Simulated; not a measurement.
# Deformation potentials and relaxation volumes of the oxygen vacancy in corundum Al₂O₃ from supercells at four strains

Sapphire parts and the corundum scales that protect hot alloys both carry stress. Stress moves the electron levels of their oxygen vacancies and changes how many vacancies form. Here the volume dependence of the (+1/0) level is reduced to a few slopes, which are then tested at a compression outside the range of the fit.

## From formation energies to slopes and volumes

Let E_f(q) be the formation energy of the vacancy in charge state q with the Fermi level at the valence edge. With the Fermi level a height ε above that edge, the energy is E_f(q) + qε. Charges q and q − 1 cost the same at

ε(q/q−1) = E_f(q−1) − E_f(q).

The strain variable is v = ln(V/V₀) = 3 ln(1 + η). The first approximation is to keep only the linear term of each energy:

E_f(q, v) ≈ a_q + b_q v.

The slope b_q is a deformation potential. For the (+1/0) level it is b_ε = b₀ − b₊.

The slope also has a mechanical meaning. A defect in a fixed cell exerts a stress; that stress times the cell volume is the elastic dipole tensor. Under hydrostatic strain only its trace does work, and with P denoting a third of the trace, dE_f/dv = −P. If the cell is released, and its stiffness is taken to be that of the perfect host (the second approximation), the energy that depends on v is

E(v) = −Pv + ½BV₀v².

Its minimum lies at v = P/(BV₀), so the relaxation volume is

ΔV = P/B = −b_q/B.

For charge +1 the removed electron goes to the valence edge of the strained host. The corresponding ΔV therefore includes the volume that goes with this electron, and is not a property of the vacancy alone.

## Four runs and three lines

| quantity | symbol | value | unit | origin |
| --- | --- | --- | --- | --- |
| linear strain of the withheld run | η_w | −0.03 | – | setting of the withheld run |
| temperature | T | 900 | K | chosen condition |
| volume of the unstrained supercell | V_0 | 684.7 | Å³ | from the cell |

Constants: 160.22 GPa per eV/Å³; k_B = 8.6173×10⁻⁵ eV/K.

The supercell has 80 sites before the oxygen atom is removed. All lattice vectors are scaled together and the atoms relaxed again. Starting structures of one or more of the runs came from the Materials Project.

Runs of the fit: linear strain, volume strain v = ln(V/V₀) = 3 ln(1 + η), gap, (+1/0) level above the valence edge, formation energies at the valence edge with unstrained elemental references, and the finite-size correction contained in the level (computed: unnamed code, plane-wave PAW DFT, PBEsol; total energies of defect supercells, corrected by the Ewald point-charge term and potential alignment at far atoms):

| η (%) | v | E_g (eV) | level (eV) | E_f(+1) (eV) | E_f(0) (eV) | correction in the level (eV) |
| --- | --- | --- | --- | --- | --- | --- |
| −1.5 | −0.04534 | 6.6016 | 2.6808 | 4.1383 | 6.8191 | −0.096 |
| 0 | 0 | 6.0383 | 2.8055 | 4.1176 | 6.9231 | −0.090 |
| 1.5 | 0.04467 | 5.4985 | 2.9126 | 4.0487 | 6.9613 | −0.085 |
| 3.0 | 0.08868 | 4.9688 | 2.9898 | 3.9462 | 6.9361 | −0.079 |

A least-squares line has slope b = S_xy/S_xx and intercept a = ȳ − b v̄, where S_xx = Σ(v − v̄)² and S_xy = Σ(v − v̄)(y − ȳ) over the four rows. The strains give v̄ = 0.022003 and S_xx = 0.009979.

For the gap, the mean is 5.7768 eV and S_xy = −0.1215 eV:

b_g = −0.1215/0.009979 = −12.18 eV

a_g = 5.7768 + 12.18 × 0.022003 = 6.0448 eV

For charge +1, the mean is 4.0627 eV and S_xy = −0.01438 eV:

b₊ = −0.01438/0.009979 = −1.441 eV

a₊ = 4.0627 + 1.441 × 0.022003 = 4.0944 eV

For charge 0, the mean is 6.9099 eV and S_xy = 0.008736 eV:

b₀ = 0.008736/0.009979 = 0.8754 eV

a₀ = 6.9099 − 0.8754 × 0.022003 = 6.8906 eV

The deformation potential of the level against the valence edge is

b_ε = 0.8754 + 1.441 = 2.32 eV.

On expansion the level rises from the valence edge while the gap closes. Its distance from the conduction edge has the slope −12.18 − 2.32 = −14.50 eV, so the level follows the valence edge far more closely than the conduction edge.

## Extrapolation to η = −3.0 %

v_w = 3 ln(0.97) = −0.09138

E_g = 6.0448 + 12.18 × 0.09138 = 7.1578 eV

E_f(+1) = 4.0944 + 1.441 × 0.09138 = 4.2261 eV

ε = 6.8906 − 0.8754 × 0.09138 − 4.2261 = 2.5845 eV

## Relaxation volumes and the effect of pressure

The bulk modulus comes from the energy of the defect-free cell.

Energy of the defect-free supercell over its lowest value among these strains (computed: unnamed code, plane-wave PAW DFT, PBEsol; energy per atom of the host on a dense k mesh times the number of sites):

| v | E (eV) |
| --- | --- |
| −0.0914 | 4.6080 |
| −0.0453 | 1.1004 |
| 0 | 0 |
| 0.0447 | 1.0055 |
| 0.0887 | 3.8481 |

A least-squares parabola with three free coefficients has the quadratic coefficient c₂ = 522 eV. The fit includes the host at η = −3.0 %, but no defect energy from that strain. With 1 eV/Å³ = 160.22 GPa,

B = 2c₂/V₀ = 2 × 522/684.7 × 160.22 = 244 GPa.

The relaxation volumes follow:

ΔV(+1) = 1.441/244 × 160.22 = 0.95 Å³

ΔV(0) = −0.8754/244 × 160.22 = −0.57 Å³

Since dv = −dp/B, the level shifts with pressure by

dε/dp = −1000 × 2.32/244 = −9.5 meV/GPa.

In the dilute limit the number of vacancies varies as exp(−E_f/k_BT). At 900 K, with the Fermi level at a fixed height above the valence edge, a volume expansion of 1 % multiplies the number in charge +1 by

f = exp[0.01 × 1.441/(8.6173×10⁻⁵ × 900)] = 1.2.

## What the withheld run shows

| quantity | this estimate | held against | unit | estimate less reference |
| --- | --- | --- | --- | --- |
| gap at the withheld strain | 7.1578 | 7.1929 (a) | eV | −0.035 |
| formation energy of charge +1 there | 4.2261 | 4.0991 (a) | eV | +0.13 |
| level there | 2.5845 | 2.5427 (a) | eV | +0.042 |

(a) Full calculation: unnamed code, plane-wave PAW DFT, PBEsol; total energies of defect supercells, corrected by the Ewald point-charge term and potential alignment at far atoms.

The reference is a full calculation at the same level of theory, so the comparison tests the straight lines and not the functional.

The gap is predicted well: the miss is about 3 % of its change from the unstrained cell. It is too low because the gap varies somewhat faster with v on the compressed side.

The formation energy of charge +1 fails in its trend. The line makes it rise with further compression, whereas the full calculation has it fall from 4.1383 to 4.0991 eV, by about 0.04 eV, between η = −1.5 and −3.0 %.

The level looks better only because two errors partly cancel. Adding the level to E_f(+1) gives E_f(0), so the errors of the two add up in the same way. The neutral energy is thus too high by about 0.17 eV, the charged one by 0.13 eV, and their difference by only 0.042 eV. Even so, the predicted shift of the level from zero strain is about a sixth too small.

The rows of the fit already show the cause, which is curvature. From one row to the next E_f(0) changes by about +0.10, +0.04 and −0.03 eV. Continuing this pattern to the compressed side gives a step of about 0.17 eV, against about 0.18 eV in the full calculation. The same continuation for charge +1 gives a fall of about 0.03 eV, close to the 0.04 eV found. Curvature therefore accounts for nearly all of both misses.

For the neutral vacancy, this curvature is the difference in stiffness between the defective and perfect cells. Over the three rows centred on zero strain, the second difference of E_f(0) is about −0.066 eV, while that of the host energy, the sum of 1.1004 and 1.0055 eV, is about 2.1 eV. The defective cell is about 3 % softer.

Curvature also affects the relaxation volumes. The fitted slopes are averages centred on an expanded cell, but the dipole is defined at zero strain. Central differences between η = −1.5 and 1.5 % give slopes of roughly −1.0 eV for charge +1 and 1.6 eV for charge 0. The relaxation volumes are then about +0.7 and −1 Å³, which are the better values for an unstrained crystal. The signs stand; the magnitudes from the lines do not. The level's slope is less affected, rising to about 2.6 eV, and f falls to about 1.1.

The charge correction uses the unstrained dielectric constant throughout, so any change of that constant with strain is missing from the slopes and from the reference alike. For the real crystal the functional matters too: PBEsol understates the gap and spreads defect states too widely. An error common to all strains drops out of the slopes, but one that varies with strain does not.

## Range of validity

**Strain.** Near zero strain, the neglected quadratic term reaches about a tenth of the linear one at a volume change of 1 %, for either charge state. Beyond that a parabola is needed. Shear or uniaxial strain requires the full dipole tensor.

**Temperature.** The slopes belong to a static lattice. When vibrations matter, the formation free energy replaces E_f, and its volume derivative includes the change in phonon frequencies.

**Doping and concentration.** The factor f requires a fixed Fermi level and isolated vacancies. Otherwise charge neutrality sets the Fermi level at each strain, and at high concentration the vacancies interact through their charges and strain fields.

**Size and reservoirs.** An 80-site cell retains some elastic interaction between periodic images; larger cells reduce it. The elemental references are unstrained, so the work of moving an atom to a strained surface must be added where that is the actual exchange.

Wall times in the study that this comes from, which may hold more runs than are used here, on shared hosts:

| run | level | formula | atoms | charge | k-mesh | cutoff | hardware | runs | wall time |
| --- | --- | --- | --- | --- | --- | --- | --- | --- | --- |
| relaxation of atoms | PBEsol, spin-polarised | Al32O47 | 79 | -1 to +1 | 1×1×1 | 420 eV | 4 threads of Intel Xeon 6975P-C (Granite Rapids) | 2 | 34 to 89 s each |
| relaxation of atoms | PBEsol | Al32O47 | 79 | 0 to +2 | 1×1×1 | 420 eV | 4 threads of Intel Xeon 6975P-C (Granite Rapids) | 2 | 17 to 18 s each |
| relaxation of atoms and bands | PBEsol | Al2O3 | 10 | 0 | 2×2×2 | 420 eV | 4 threads of Intel Xeon 6975P-C (Granite Rapids) | 1 | 1.5 s |
| SCF and fields at the nuclei, from a saved state | PBEsol, spin-polarised | Al32O47 | 79 | -1 to +1 | 2×2×2 | 420 eV | 4 threads of Intel Xeon 6975P-C (Granite Rapids) | 2 | 53 to 54 s each |
| SCF, from a saved state | PBEsol | Al32O47 | 79 | 0 to +2 | 2×2×2 | 420 eV | 4 threads of Intel Xeon 6975P-C (Granite Rapids) | 5 | 20 to 24 s each |
| SCF and bands | PBEsol | Al2O3 | 10 | 0 | 4×4×4 | 420 eV | 4 threads of Intel Xeon 6975P-C (Granite Rapids) | 1 | 1.4 s |
| place-levels (post-processing) | PBEsol | Al32O47 | 79 | 0 | – | – | 4 threads of Intel Xeon 6975P-C (Granite Rapids) | 1 | 0.35 s |
| relaxation of atoms | PBEsol, spin-polarised | Al32O47 | 79 | -1 to +1 | 1×1×1 | 420 eV | 4 threads of Arm Neoverse V1 | 4 | 81 s to 1.9 min each |
| relaxation of atoms | PBEsol | Al32O47; Al2O3 | 79 to 80 | 0 to +2 | 1×1×1 | 420 eV | 4 threads of Arm Neoverse V1 | 10 | 8.8 to 49 s each |
| relaxation of atoms and bands | PBEsol | Al2O3 | 10 | 0 | 2×2×2 | 420 eV | 4 threads of Arm Neoverse V1 | 3 | 2.5 to 3.7 s each |
| SCF and fields at the nuclei, from a saved state | PBEsol, spin-polarised | Al32O47 | 79 | -1 to +1 | 2×2×2 | 420 eV | 4 threads of Arm Neoverse V1 | 4 | 2.4 to 2.9 min each |
| SCF, from a saved state | PBEsol | Al32O47 | 79 | 0 to +2 | 2×2×2 | 420 eV | 4 threads of Arm Neoverse V1 | 10 | 52 to 68 s each |
| SCF and bands | PBEsol | Al2O3 | 10 | 0 | 4×4×4 | 420 eV | 4 threads of Arm Neoverse V1 | 2 | 2.6 to 3.9 s each |
| place-levels (post-processing) | PBEsol | Al32O47 | 79 | 0 | – | – | 4 threads of Arm Neoverse V1 | 2 | 0.45 to 0.52 s each |
| SCF | r2SCAN | Al2O3 | 80 | 0 | 1×1×1 | 500 eV | 4 threads of Arm Neoverse V1 | 1 | 21 s |
| SCF and bands | r2SCAN | Al2O3 | 10 | 0 | 7×7×7 | 500 eV | 4 threads of Arm Neoverse V1 | 1 | 7.8 s |
| relaxation of atoms | PBEsol, spin-polarised | Al32O47 | 79 | -1 to +1 | 1×1×1 | 420 eV | 4 threads of Arm Neoverse V2 | 2 | 67 to 87 s each |
| relaxation of atoms | PBEsol | Al32O47 | 79 | 0 to +2 | 1×1×1 | 420 eV | 4 threads of Arm Neoverse V2 | 2 | 39 to 43 s each |
| relaxation of atoms and bands | PBEsol | Al2O3 | 10 | 0 | 2×2×2 | 420 eV | 4 threads of Arm Neoverse V2 | 1 | 3 s |
| SCF and fields at the nuclei, from a saved state | PBEsol, spin-polarised | Al32O47 | 79 | -1 to +1 | 2×2×2 | 420 eV | 4 threads of Arm Neoverse V2 | 2 | 2.1 to 2.2 min each |
| SCF, from a saved state | PBEsol | Al32O47 | 79 | 0 to +2 | 2×2×2 | 420 eV | 4 threads of Arm Neoverse V2 | 5 | 47 to 54 s each |
| SCF and bands | PBEsol | Al2O3 | 10 | 0 | 4×4×4 | 420 eV | 4 threads of Arm Neoverse V2 | 1 | 3 s |
| place-levels (post-processing) | PBEsol | Al32O47 | 79 | 0 | – | – | 4 threads of Arm Neoverse V2 | 1 | 0.4 s |
| relaxation of atoms | PBEsol, spin-polarised | Al32O47 | 79 | -1 to +1 | 1×1×1 | 420 eV | 4 threads of Arm Neoverse N1 | 2 | 2.1 to 8.1 min each |
| relaxation of atoms | PBEsol | Al32O47 | 79 | 0 to +2 | 1×1×1 | 420 eV | 4 threads of Arm Neoverse N1 | 2 | 67 to 69 s each |
| relaxation of atoms and bands | PBEsol | Al2O3 | 10 | 0 | 2×2×2 | 420 eV | 4 threads of Arm Neoverse N1 | 1 | 4.4 s |
| SCF and fields at the nuclei, from a saved state | PBEsol, spin-polarised | Al32O47 | 79 | -1 to +1 | 2×2×2 | 420 eV | 4 threads of Arm Neoverse N1 | 2 | 3.5 to 3.6 min each |
| SCF, from a saved state | PBEsol | Al32O47 | 79 | 0 to +2 | 2×2×2 | 420 eV | 4 threads of Arm Neoverse N1 | 5 | 73 s to 1.7 min each |
| SCF and bands | PBEsol | Al2O3 | 10 | 0 | 4×4×4 | 420 eV | 4 threads of Arm Neoverse N1 | 1 | 4.1 s |
| place-levels (post-processing) | PBEsol | Al32O47 | 79 | 0 | – | – | 4 threads of Arm Neoverse N1 | 1 | 0.71 s |
| cell relaxation | PBEsol | Al2O3 | 10 | 0 | 7×7×7 | 420 eV | 4 threads of Arm Neoverse V1 | 1 | 14 s |
| DFPT phonons | PBEsol | Al2O3 | 10 | 0 | 6×6×6 | 420 eV | 4 threads of Arm Neoverse V1 | 1 | 88 s |
| SCF | PBEsol | Al2O3 | 10 to 80 | 0 | 1×1×1 to 7×7×7 | 420 eV | 4 threads of Arm Neoverse V1 | 8 | 1.8 to 6.9 s each |
| relaxation of atoms | PBEsol, spin-polarised | O | 2 | 0 | 1×1×1 | 420 eV | 2 threads of Arm Neoverse V2 | 1 | 40 s |

Each time is that of one step. Some steps read the files of earlier runs, which need not all be listed here.
